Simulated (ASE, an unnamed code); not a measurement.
# Forces and charges in P-1 (COD entry) HgC4F6, size series (88 atoms)

Aim: energy, forces, charges and density of states of P-1 (COD entry) HgC4F6, size series (88 atoms) at a fixed geometry.

Main program and level: unnamed code; Kohn-Sham DFT, r2SCAN, PAW (set soft_2), plane waves.

### Step 1. Set-up

The cell holds 88 atoms: 8 Hg, 32 C and 48 F. Its edges and angles: a = 9.912 Å, b = 11.466 Å, c = 12.788 Å, α = 104.6°, β = 109.3°, γ = 107.2°. It derives from HgC4F6 (P-1, COD entry), repeated 2×2×2. P-1 (COD entry) HgC4F6 (cell 4.956, 5.733, 6.394, 104.6, 109.3, 107.2), 2 x 2 x 2 conventional cells; ideal positions.

What the set-up can't give: Only the Γ point is sampled, in a cell whose shortest periodic width is 9 Å. No spin–orbit coupling is included, so levels derived from the heavy atoms are approximate.

### Step 2. Plane-wave single point

One self-consistent run at the given positions yields energy and forces.

Contents of input.yaml:

```yaml
crystal:
  lattice:
    - [9.912, 0.0, 0.0]
    - [-3.38294, 10.95559, 0.0]
    - [-4.23083, -4.67329, 11.12625]
  atoms:
    - { symbol: Hg, position: [0.0, 0.0, 0.0] }
    - { symbol: C, position: [0.1055, 0.0655, 0.40455] }
    - { symbol: C, position: [0.3945, 0.4345, 0.09545] }
    - { symbol: C, position: [0.096, 0.162, 0.3686] }
    - { symbol: C, position: [0.404, 0.338, 0.1314] }
    - { symbol: F, position: [0.19405, 0.00635, 0.37215] }
    - { symbol: F, position: [0.30595, 0.49365, 0.12785] }
    - { symbol: F, position: [0.1653, 0.2052, 0.3085] }
    - { symbol: F, position: [0.3347, 0.2948, 0.1915] }
    - { symbol: F, position: [0.014, 0.22935, 0.39145] }
    - { symbol: F, position: [0.486, 0.27065, 0.10855] }
    - { symbol: Hg, position: [0.0, 0.0, 0.5] }
    - { symbol: C, position: [0.1055, 0.0655, 0.90455] }
    - { symbol: C, position: [0.3945, 0.4345, 0.59545] }
    - { symbol: C, position: [0.096, 0.162, 0.8686] }
    - { symbol: C, position: [0.404, 0.338, 0.6314] }
    - { symbol: F, position: [0.19405, 0.00635, 0.87215] }
    - { symbol: F, position: [0.30595, 0.49365, 0.62785] }
    - { symbol: F, position: [0.1653, 0.2052, 0.8085] }
    - { symbol: F, position: [0.3347, 0.2948, 0.6915] }
    - { symbol: F, position: [0.014, 0.22935, 0.89145] }
    - { symbol: F, position: [0.486, 0.27065, 0.60855] }
    - { symbol: Hg, position: [0.0, 0.5, 0.0] }
    - { symbol: C, position: [0.1055, 0.5655, 0.40455] }
    - { symbol: C, position: [0.3945, 0.9345, 0.09545] }
    - { symbol: C, position: [0.096, 0.662, 0.3686] }
    - { symbol: C, position: [0.404, 0.838, 0.1314] }
    - { symbol: F, position: [0.19405, 0.50635, 0.37215] }
    - { symbol: F, position: [0.30595, 0.99365, 0.12785] }
    - { symbol: F, position: [0.1653, 0.7052, 0.3085] }
    - { symbol: F, position: [0.3347, 0.7948, 0.1915] }
    - { symbol: F, position: [0.014, 0.72935, 0.39145] }
    - { symbol: F, position: [0.486, 0.77065, 0.10855] }
    - { symbol: Hg, position: [0.0, 0.5, 0.5] }
    - { symbol: C, position: [0.1055, 0.5655, 0.90455] }
    - { symbol: C, position: [0.3945, 0.9345, 0.59545] }
    - { symbol: C, position: [0.096, 0.662, 0.8686] }
    - { symbol: C, position: [0.404, 0.838, 0.6314] }
    - { symbol: F, position: [0.19405, 0.50635, 0.87215] }
    - { symbol: F, position: [0.30595, 0.99365, 0.62785] }
    - { symbol: F, position: [0.1653, 0.7052, 0.8085] }
    - { symbol: F, position: [0.3347, 0.7948, 0.6915] }
    - { symbol: F, position: [0.014, 0.72935, 0.89145] }
    - { symbol: F, position: [0.486, 0.77065, 0.60855] }
    - { symbol: Hg, position: [0.5, 0.0, 0.0] }
    - { symbol: C, position: [0.6055, 0.0655, 0.40455] }
    - { symbol: C, position: [0.8945, 0.4345, 0.09545] }
    - { symbol: C, position: [0.596, 0.162, 0.3686] }
    - { symbol: C, position: [0.904, 0.338, 0.1314] }
    - { symbol: F, position: [0.69405, 0.00635, 0.37215] }
    - { symbol: F, position: [0.80595, 0.49365, 0.12785] }
    - { symbol: F, position: [0.6653, 0.2052, 0.3085] }
    - { symbol: F, position: [0.8347, 0.2948, 0.1915] }
    - { symbol: F, position: [0.514, 0.22935, 0.39145] }
    - { symbol: F, position: [0.986, 0.27065, 0.10855] }
    - { symbol: Hg, position: [0.5, 0.0, 0.5] }
    - { symbol: C, position: [0.6055, 0.0655, 0.90455] }
    - { symbol: C, position: [0.8945, 0.4345, 0.59545] }
    - { symbol: C, position: [0.596, 0.162, 0.8686] }
    - { symbol: C, position: [0.904, 0.338, 0.6314] }
    - { symbol: F, position: [0.69405, 0.00635, 0.87215] }
    - { symbol: F, position: [0.80595, 0.49365, 0.62785] }
    - { symbol: F, position: [0.6653, 0.2052, 0.8085] }
    - { symbol: F, position: [0.8347, 0.2948, 0.6915] }
    - { symbol: F, position: [0.514, 0.22935, 0.89145] }
    - { symbol: F, position: [0.986, 0.27065, 0.60855] }
    - { symbol: Hg, position: [0.5, 0.5, 0.0] }
    - { symbol: C, position: [0.6055, 0.5655, 0.40455] }
    - { symbol: C, position: [0.8945, 0.9345, 0.09545] }
    - { symbol: C, position: [0.596, 0.662, 0.3686] }
    - { symbol: C, position: [0.904, 0.838, 0.1314] }
    - { symbol: F, position: [0.69405, 0.50635, 0.37215] }
    - { symbol: F, position: [0.80595, 0.99365, 0.12785] }
    - { symbol: F, position: [0.6653, 0.7052, 0.3085] }
    - { symbol: F, position: [0.8347, 0.7948, 0.1915] }
    - { symbol: F, position: [0.514, 0.72935, 0.39145] }
    - { symbol: F, position: [0.986, 0.77065, 0.10855] }
    - { symbol: Hg, position: [0.5, 0.5, 0.5] }
    - { symbol: C, position: [0.6055, 0.5655, 0.90455] }
    - { symbol: C, position: [0.8945, 0.9345, 0.59545] }
    - { symbol: C, position: [0.596, 0.662, 0.8686] }
    - { symbol: C, position: [0.904, 0.838, 0.6314] }
    - { symbol: F, position: [0.69405, 0.50635, 0.87215] }
    - { symbol: F, position: [0.80595, 0.99365, 0.62785] }
    - { symbol: F, position: [0.6653, 0.7052, 0.8085] }
    - { symbol: F, position: [0.8347, 0.7948, 0.6915] }
    - { symbol: F, position: [0.514, 0.72935, 0.89145] }
    - { symbol: F, position: [0.986, 0.77065, 0.60855] }
kpoints:
  mp_grid: { grid: [1, 1, 1] }
hamiltonian:
  xc: r2scan
scf:
  occupations: { method: gaussian, width: 0.05 }
output:
  forces: true
  stress: true
  populations: intrinsic
  dos:
    method: { smearing: { sigma: 0.1 } }
    de: 0.1
    projected: { site_lists: { C: [C], F: [F], Hg: [Hg] } }
  eigenvalues: true
  write_density: true
  write_potential: true
  volumetric_format: npy
```

Command:

```sh
> dft run input.yaml --threads 8 --pin off --max-ram 15872MiB --backend cpu --events-out ev --progress --plain --runs-dir out
```

Log:

```text
Engine: dft, aarch64-unknown-linux-gnu
Pseudopotentials: kind: paw
Pseudopotential: Hg, paw, valence charge 20, recommended cutoff 500 eV (meta_gga), Hg.paw
Pseudopotential: C, paw, valence charge 4, recommended cutoff 500 eV (meta_gga), C.paw
Pseudopotential: F, paw, valence charge 7, recommended cutoff 500 eV (meta_gga), F.paw
[... 6 lines on functional and potentials left out ...]
Crystal: 88 atoms, lattice volume = 1208.220 Å³
Basis set: ecut = 500 eV, 30677 PW (Γ), exchange–correlation on 300×360×384 points (64 copies of the dense FFT grid, shifted against one another)
Bands: 400, of which v1, the nominal top of the filled ones, is band 312 counted from 1 (311 counted from 0)
Symmetry: 16 space group operations
Space group: P-1 (ITA 2), of the structure as read, at distance tolerance 1.1e-4 Å
k-points: 1
[... 10 lines on functional and potentials left out ...]
Initial density: superposition of atomic densities (neutral atoms: chi_scale 0, normalization atom), corrected by the library's trained network
Initial wavefunctions: pseudopotential atomic-orbital guess
Functional: x = r2scan, c = r2scan; τ floored in thin density (d = 2e-4 eV/Å³)
SCF iter   1: F=—  HF=-157479.253915 eV  |F-HF|=—  |Δ(HF+E_count)|=         —  Δρ=9.71e-3  dr2=9.02e-1  dr2_τ=9.28e0  ethr=1.77e-3  ⟨swp⟩=6.0  Hψ=1642  notcnv=0  defer=3
preconditioner: auto → Resta (q_TF=auto, 2.444 Å⁻¹)  ε∞=3.1  [insulator: Δε(μ)=3.812 eV  Ē_g=17.144 eV  σ=0.050 eV  W_gap=1.00  n_scr=288 (ndim 8)  ℏωp=24.5 eV  f_vac=0.208  D(μ)=0.00/eV (n_scr^D=0)  ε∞_Penn≈3.1]
SCF iter   2: F=—  HF=-157480.353823 eV  |F-HF|=—  |Δ(HF+E_count)|=    1.10e0  Δρ=4.46e-3  dr2=8.26e-2  dr2_τ=2.80e-2  ethr=1.45e-4  ⟨swp⟩=2.0  Hψ=747  notcnv=0  defer=81
SCF iter   3: F=—  HF=-157480.351599 eV  |F-HF|=—  |Δ(HF+E_count)|=   2.22e-3  Δρ=1.59e-3  dr2=1.18e-2  dr2_τ=2.08e-3  ethr=1.32e-5  ⟨swp⟩=2.0  Hψ=535  notcnv=0  defer=81
SCF iter   4: F=—  HF=-157480.352902 eV  |F-HF|=—  |Δ(HF+E_count)|=   1.30e-3  Δρ=2.97e-4  dr2=7.27e-4  dr2_τ=8.23e-5  ethr=1.89e-6  ⟨swp⟩=2.0  Hψ=551  notcnv=0  defer=81
SCF iter   5: F=—  HF=-157480.353185 eV  |F-HF|=—  |Δ(HF+E_count)|=   2.83e-4  Δρ=7.53e-5  dr2=6.50e-5  dr2_τ=1.34e-5  ethr=1.17e-7  ⟨swp⟩=2.0  Hψ=567  notcnv=0  defer=81
SCF iter   6: F=—  HF=-157480.352848 eV  |F-HF|=—  |Δ(HF+E_count)|=   3.37e-4  Δρ=2.67e-5  dr2=7.92e-6  dr2_τ=1.06e-6  ethr=1.04e-8  ⟨swp⟩=2.0  Hψ=567  notcnv=0  defer=81
SCF iter   7: F=—  HF=-157480.352857 eV  |F-HF|=—  |Δ(HF+E_count)|=   8.91e-6  Δρ=1.07e-5  dr2=1.21e-6  dr2_τ=1.65e-7  ethr=1.27e-9  ⟨swp⟩=2.0  Hψ=599  notcnv=0  defer=81
SCF iter   8: F=—  HF=-157480.352857 eV  |F-HF|=—  |Δ(HF+E_count)|=   1.82e-7  Δρ=3.05e-6  dr2=1.07e-7  dr2_τ=8.64e-9  ethr=1.94e-10  ⟨swp⟩=2.0  Hψ=599  notcnv=0  defer=81
SCF iter   9: F=-157480.352857 eV  HF=-157480.352857 eV  |F-HF|=1.17e-8  |Δ(HF+E_count)|=   5.47e-8  Δρ=1.79e-6  dr2=2.60e-8  dr2_τ=2.39e-9  ethr=1.60e-11  ⟨swp⟩=18.0  Hψ=3311  notcnv=0
SCF 1 converged in 9 iterations: F = -157480.352857 eV  dr2 = 2.60e-8
  greatest PAW one-centre occupation: 1.001 electrons in one spin orbital (limit 2), on the Hg atom at site 77 (counted from 0), in its partial waves of l = 0
SCF converged after 9 iterations
Free energy (F): -157480.352857 eV
Harris-Foulkes:  -157480.352857 eV  (|F-HF|=1.17e-8)
Internal energy: -157480.352857 eV  (E = F + TS)
E sigma→0 (E₀):  -157480.352857 eV
Fermi energy:    5.322487 eV
--- Per-component energies (eV) ---
  E_band       = -8772.810304
  E_kinetic    = 17675.373119
  E_local      = -66851.406524  (includes V_loc(G=0)·N_el)
  E_nonlocal   = 4929.738218
  E_hartree    = 25955.332902
  E_xc         = -6917.024830
  E_vxc        = -9920.313196  (∫ρ·V_xc dr)
  E_paw        = -92733.439918  (= ΣΔE_a)
  E_vpaw       = -7216.282263  (= ΣTr[D̂ρ^β])
  E_aug_tail   = 0.053519  (compensation charges beyond the density's cutoff)
  E_vtau       = 699.368137  (kinetic-family band-sum trace: ∫τ·v_τ [+ j·A + Jᵃ·Aᵃ] dr)
  E_ewald      = -39535.488368
  E_core_change = -3.490974  (= ΣΔE_core)
  E_smearing   = -0.000000  (= −TS)
  E_closure    = 0.000000  (closes the sum)
  Σ components = -157480.352857   (vs F -157480.352857, Δ=0.00e0)
--- Forces (eV/Å), atoms counted from 1 ---
  atom   1  Hg    -0.00000000    -0.00000000     0.00000000
  atom   2  C      0.16172787    -0.03688498    -0.07959633
  atom   3  C     -0.16172787     0.03688498     0.07959633
  atom   4  C     -0.67371468    -0.10209972     0.43650977
  atom   5  C      0.67371468     0.10209972    -0.43650977
  atom   6  F      0.28962523     0.00281692    -0.15351298
  atom   7  F     -0.28962523    -0.00281692     0.15351298
  atom   8  F      0.99675037     0.98983581    -0.90231162
  atom   9  F     -0.99675037    -0.98983581     0.90231162
  atom  10  F     -0.06363168    -0.15081112     0.06631894
  atom  11  F      0.06363168     0.15081112    -0.06631894
  atom  12  Hg     0.00000000    -0.00000000    -0.00000000
  atom  13  C      0.16172787    -0.03688498    -0.07959633
  atom  14  C     -0.16172787     0.03688498     0.07959633
[...]
atom  87  F     -0.06363168    -0.15081112     0.06631894
  atom  88  F      0.06363168     0.15081112    -0.06631894
  max |Σ_I F_I| component: 1.54e-15 eV/Å
--- Stress (GPa, compression-positive) ---
        4.840886       3.436958      -3.520676
        3.436952       5.484364      -3.758547
       -3.520673      -3.758551       3.902507
  P = ⅓ Tr σ = 4.7426 GPa (47.426 kbar)
--- Band table (eV) ---
  k-point 0: bands = ["-113.2449", "-113.2449", "-113.2449", "-113.2449", [... 384 levels ...], "14.0309", "14.0990", "14.1487", "14.2138", "14.2599", "14.3875", "14.4033", "14.4502", "14.4965", "14.5734", "14.6844", "14.6903"]
--- intrinsic populations: 88 sites ---
  site symbol       q [e]
     0     Hg     18.8897
     1      C      4.2927
     2      C      4.2927
[...]
87      F      7.2663
  spilling = -0.000000 (of n_electrons = 624.000000)
```

It took 20 s on 8 threads of Arm Neoverse V2, shared host; peak memory 3.8 GiB.

Read from the output:

```yaml
free_energy: -157480.3529 eV
free_energy_per_atom: -1789.5495 eV/atom
scf_cycles: 9
pressure: 4.743 GPa
r_m_s_force_component: 0.4681 eV/Å
longest_force: 1.67 eV/Å
fermi_energy: 5.322 eV
spacing_of_highest_filled_and_lowest_empty_level: 3.917 eV
```

Length of the force by element:

```tsv
element	coordination	atoms	mean length of the force (eV/Å)	spread	least	most
C	all	32	0.497	0.313	0.184	0.809
F	all	48	0.725	0.671	0.177	1.67
Hg	all	8	0	0	0	0
```

Intrinsic-atomic-orbital charges by element:

```tsv
element	coordination	atoms	mean charge (e)	spread	least	most
C	all	32	0.127	0.420	-0.293	0.547
F	all	48	-0.270	0.0265	-0.304	-0.239
Hg	all	8	1.11	0	1.11	1.11
```

States in the cell by windows of 1 eV, zero at the Fermi level; the larger projections on atomic orbitals stand beside the total:

```tsv
from (eV)	to (eV)	total	F p	C p	Hg d
-14	-13	23.7	13.9	2.5	1.0
-13	-12	8.6	5.4	1.1	0.0
-12	-11	48.0	28.2	11.1	4.0
-11	-10	53.3	32.9	13.2	4.6
-10	-9	11.5	7.8	2.8	0.8
-9	-8	85.4	37.4	5.3	40.9
-8	-7	120.0	91.3	4.5	22.0
-7	-6	17.7	15.9	0.2	1.2
-6	-5	5.8	1.3	0.9	0.9
-5	-4	19.6	5.5	5.9	1.5
-4	-3	7.1	2.4	3.3	0.0
-3	-2	28.4	8.9	18.5	0.5
-2	-1	3.1	0.7	2.2	0.1
-1	1	0.0	0.0	0.0	0.0
1	2	1.7	0.2	0.8	0.0
2	3	20.3	2.0	10.5	0.0
3	4	19.4	2.0	10.3	0.2
4	5	28.5	3.2	14.4	0.9
```

Between -26 and -14 eV lie 32 more states.

The stored curve holds about 464 of the 624 electrons; the rest, give or take the few that broadening carries across the Fermi level, lie in deeper levels below its range.

The levels nearest the highest filled one (over half full), pooled over k-points and spins:

```tsv
level less the highest filled one (eV)	occupation
-0.479	2
-0.408	2
-0.245	2
-0.225	2
-0.0126	2
0	2
3.92	0
4.00	0
4.11	0
4.13	0
4.21	0
4.27	0
```

Electrostatic potential energy in the ac plane at fractional y = 0.000, with atoms of Hg and F within 0.2 Å of it. With pseudopotentials it is smooth inside the atoms' cores, unlike the true potential.

Ten even steps from '0' (-42 eV) to '9' (10 eV), each cell a mean:
```
0158999999850001589999998500
4678877899875346788778998753
8766201599998887662015999988
8776113899999987761138999999
9999889999999999998899999999
9999999999999999999999999999
9999999999999999999999999999
9999999965688999999999656889
9999999400266899999994002668
7789998423677777899984236777
1147999999886311479999998863
0027999999861000279999998610
0158999999850001589999998500
4678877899875346788778998753
8766201599998887662015999988
8776113899999987761138999999
9999889999999999998899999999
9999999999999999999999999999
9999999999999999999999999999
9999999965688999999999656889
9999999400266899999994002668
7789998423677777899984236777
1147999999886311479999998863
0027999999861000279999998610
```
Columns run along a (9.9 Å; values clipped at the 3rd and 97th percentile), rows up along c (12.8 Å). Atoms in or near the plane, at fractional coordinates: Hg at (0.00, 0.00), F at (0.19, 0.37), Hg at (0.00, 0.50), F at (0.19, 0.87), F at (0.31, 0.13), F at (0.31, 0.63), Hg at (0.50, 0.00), F at (0.69, 0.37), Hg at (0.50, 0.50), F at (0.69, 0.87), F at (0.81, 0.13), F at (0.81, 0.63).

Valence density in the ac plane at fractional y = 0.000, with atoms of Hg and F within 0.2 Å of it. It is the smooth field of the valence electrons, not physical close to the nuclei.

Values in e/Å³, 13 rows by 16 columns, each cell a mean:
```
 5  1  0  0  0  0  1  6  5  1  0  0  0  0  1  6
 1  1  4  7  1  0  0  0  1  1  4  7  1  0  0  0
 0  0  1  1  0  0  0  0  0  0  1  1  0  0  0  0
 0  0  0  0  0  0  0  0  0  0  0  0  0  0  0  0
 0  0  0  0  4  6  1  1  0  0  0  0  4  6  1  1
 3  1  0  0  2  1  1  2  3  1  0  0  2  1  1  2
11  2  0  0  0  0  1  9 11  2  0  0  0  0  1  9
 1  1  2  4  1  0  0  1  1  1  2  4  1  0  0  1
 0  1  3  5  0  0  0  0  0  1  3  5  0  0  0  0
 0  0  0  0  0  0  0  0  0  0  0  0  0  0  0  0
 0  0  0  0  1  3  1  0  0  0  0  0  1  3  1  0
 1  0  0  0  5  5  1  1  1  0  0  0  5  5  1  1
 9  2  0  0  0  0  1  5  9  2  0  0  0  0  1  5
```
Columns run along a (9.9 Å), rows up along c (12.8 Å). Atoms in or near the plane, at fractional coordinates: Hg at (0.00, 0.00), F at (0.19, 0.37), Hg at (0.00, 0.50), F at (0.19, 0.87), F at (0.31, 0.13), F at (0.31, 0.63), Hg at (0.50, 0.00), F at (0.69, 0.37), Hg at (0.50, 0.50), F at (0.69, 0.87), F at (0.81, 0.13), F at (0.81, 0.63).

Mean intrinsic-atomic-orbital charges: C +0.13, F -0.27, Hg +1.11 e. The largest share in the top eV of filled states is C p (67 % of the projected weight), and in the lowest eV of empty states C p (78 % of the projected weight).

### Step 3. Local order

These statistics describe the geometry on which the runs were made.

Density 3.99 g/cm³, 13.73 Å³ an atom.

Pair distribution functions g(r), in bins of 0.2 Å:

```tsv
r (Å)	total	F-F	F-C	F-Hg	C-C	C-Hg	Hg-Hg
1.20	1.22	0.00	3.08	0.00	0.00	0.00	0.00
1.40	3.31	0.00	5.50	0.00	8.55	0.00	0.00
1.60	0.00	0.00	0.00	0.00	0.00	0.00	0.00
1.80	0.00	0.00	0.00	0.00	0.00	0.00	0.00
2.00	0.51	0.00	0.00	0.00	0.00	7.70	0.00
2.20	0.82	1.48	0.97	0.00	0.00	0.00	0.00
2.40	0.73	0.00	1.85	0.00	0.00	0.00	0.00
2.60	0.28	0.94	0.00	0.00	0.00	0.00	0.00
2.80	0.26	0.87	0.00	0.00	0.00	0.00	0.00
3.00	1.11	0.73	0.53	4.61	0.00	3.40	0.00
3.20	1.91	3.55	0.48	3.92	2.10	0.00	0.00
3.40	1.30	1.21	1.72	0.00	1.94	0.00	0.00
3.60	1.38	1.29	1.52	3.23	0.57	0.00	0.00
3.80	1.57	0.92	3.12	0.00	0.50	0.00	0.00
4.00	0.81	0.62	0.95	0.00	0.94	1.85	0.00
4.20	0.61	0.00	0.55	1.15	0.41	3.41	0.00
4.40	0.87	0.86	0.76	2.04	0.00	1.60	0.00
4.60	0.61	0.31	0.71	0.92	1.08	0.00	0.00
4.80	1.03	0.60	1.07	0.00	1.26	3.88	0.00
5.00	1.39	1.87	0.81	2.40	1.81	0.00	4.86
5.20	0.55	1.11	0.19	0.75	0.56	0.00	0.00
5.40	0.79	0.92	0.87	0.00	0.79	1.06	0.00
5.60	0.83	1.18	0.63	0.00	1.22	0.96	0.00
5.80	1.43	1.59	1.05	1.80	2.46	0.00	3.67
6.00	0.78	0.75	0.84	1.11	0.84	0.00	0.00
6.20	0.93	0.43	1.70	0.00	0.59	0.79	0.00
6.40	1.90	1.71	1.84	1.47	2.93	0.74	8.77
6.60	1.34	1.45	1.38	1.39	0.85	1.38	2.69
```

Bonds by pair of elements; cutoffs follow the first minimum of g(r), held within bounds set by covalent radii, and pairs that aren't listed don't count as bonded:

```tsv
pair A-B	cutoff (Å)	bonds	mean length (Å)	spread (Å)	shortest (Å)	B about A	A about B
F-C	1.62	48	1.32	0.032	1.28	1	1.5
C-C	1.73	16	1.32	0	1.32	1	1
C-Hg	2.33	16	2.00	0	2.00	0.5	2
```

How many atoms have how many bonded neighbours:

```tsv
element	mean	1	2	3
C	3	0	0	32
F	1	48	0	0
Hg	2	0	8	0
```

Bond angles, per cent of each kind in bins of 5°:

```tsv
angle (°)	C-C-F	F-C-F	F-C-Hg	C-C-Hg
110–115	0.0	100.0	0.0	0.0
115–120	33.3	0.0	100.0	0.0
120–125	33.3	0.0	0.0	0.0
125–130	33.3	0.0	0.0	100.0
```

Bond angles (no mean is given where the spread exceeds 20°):

```tsv
angle	count	mean (°)	spread (°)
C-C-F	48	122	4.1
F-C-F	16	111	0
F-C-Hg	16	118	0
C-C-Hg	16	125	0
C-Hg-C	8	180	0
```

First main peaks of g(r), for some of the pairs, lie near 1.32 Å (F-C), 2.95 Å (F-Hg), 1.32 Å (C-C), 1.98 Å (C-Hg) and 4.98 Å (Hg-Hg). Counting bonds as in the table, all C atoms have 3, all F atoms have 1 and all Hg atoms have 2 bonded neighbours. The C-C-F angle averages 122° with a spread of 4°.

A closer look about F8, which bears the longest force: 11 atoms, nearest first, numbered in the order of the input, with positions taken from that point.

```tsv
atom	x	y	z	distance (Å)	bonds	intrinsic-atomic-orbital charge (e)	Fx	Fy	Fz (eV/Å)
F8	0.00	0.00	0.00	0.00	1	-0.24	1.00	0.99	-0.90
C4	-0.80	-0.75	0.67	1.28	3	0.55	-0.67	-0.10	0.44
F10	-1.93	-0.12	0.92	2.14	1	-0.27	-0.06	-0.15	0.07
C2	-0.53	-1.98	1.07	2.31	3	-0.29	0.16	-0.04	-0.08
F6	0.69	-2.48	0.71	2.67	1	-0.30	0.29	0.00	-0.15
F9	1.87	1.53	-1.30	2.74	1	-0.24	-1.00	-0.99	0.90
F55	-1.15	1.65	-2.22	3.00	1	-0.27	0.06	0.15	-0.07
F54	3.02	-0.12	0.92	3.16	1	-0.27	-0.06	-0.15	0.07
C69	-0.87	-1.97	-2.37	3.20	3	-0.29	-0.16	0.04	0.08
F28	-1.00	3.00	0.71	3.24	1	-0.30	0.29	0.00	-0.15
F73	-2.08	-1.47	-2.01	3.25	1	-0.30	-0.29	0.00	0.15
```

The column of bonds counts only the pairs F-C within 1.62 Å, C-C within 1.73 Å, C-Hg within 2.33 Å; other neighbours, such as metal atoms beside each other in a compound, aren't counted, and periodic images can show an atom twice.

### Step 4. Summary of results

```
free energy per atom                             : -1789.5495 eV/atom
density                                          : 3.987 g/cm³
pressure                                         : 4.743 GPa
r.m.s. force component                           : 0.4681 eV/Å
gap (highest filled to lowest empty level) : 3.917 eV
wall time of the 1 DFT run                       : 20 s
```

What this shows: The highest filled and lowest empty levels differ by 3.92 eV at Γ alone; the mesh holds the band edges only if they fold onto it, so the gap at this level can be narrower or closed. Counting bonds as in the table, all C atoms have 3, all F atoms have 1 and all Hg atoms have 2 bonded neighbours.

**Limits.** The geometry starts from published positions and isn't relaxed at this level: its force components are 0.47 eV/Å r.m.s. The pressure of 4.7 GPa belongs to a cell and atoms that aren't relaxed at this level.

[Logs are printed without paths, hosts, clocks, repeated set-up lines and the standing remarks that a program may print on its own settings, such as how far it seeks lower states.]

[Hosts, paths, dates, database ids (printed as entryN), source tags and the programs' standing remarks are cut or masked in the printed files.]
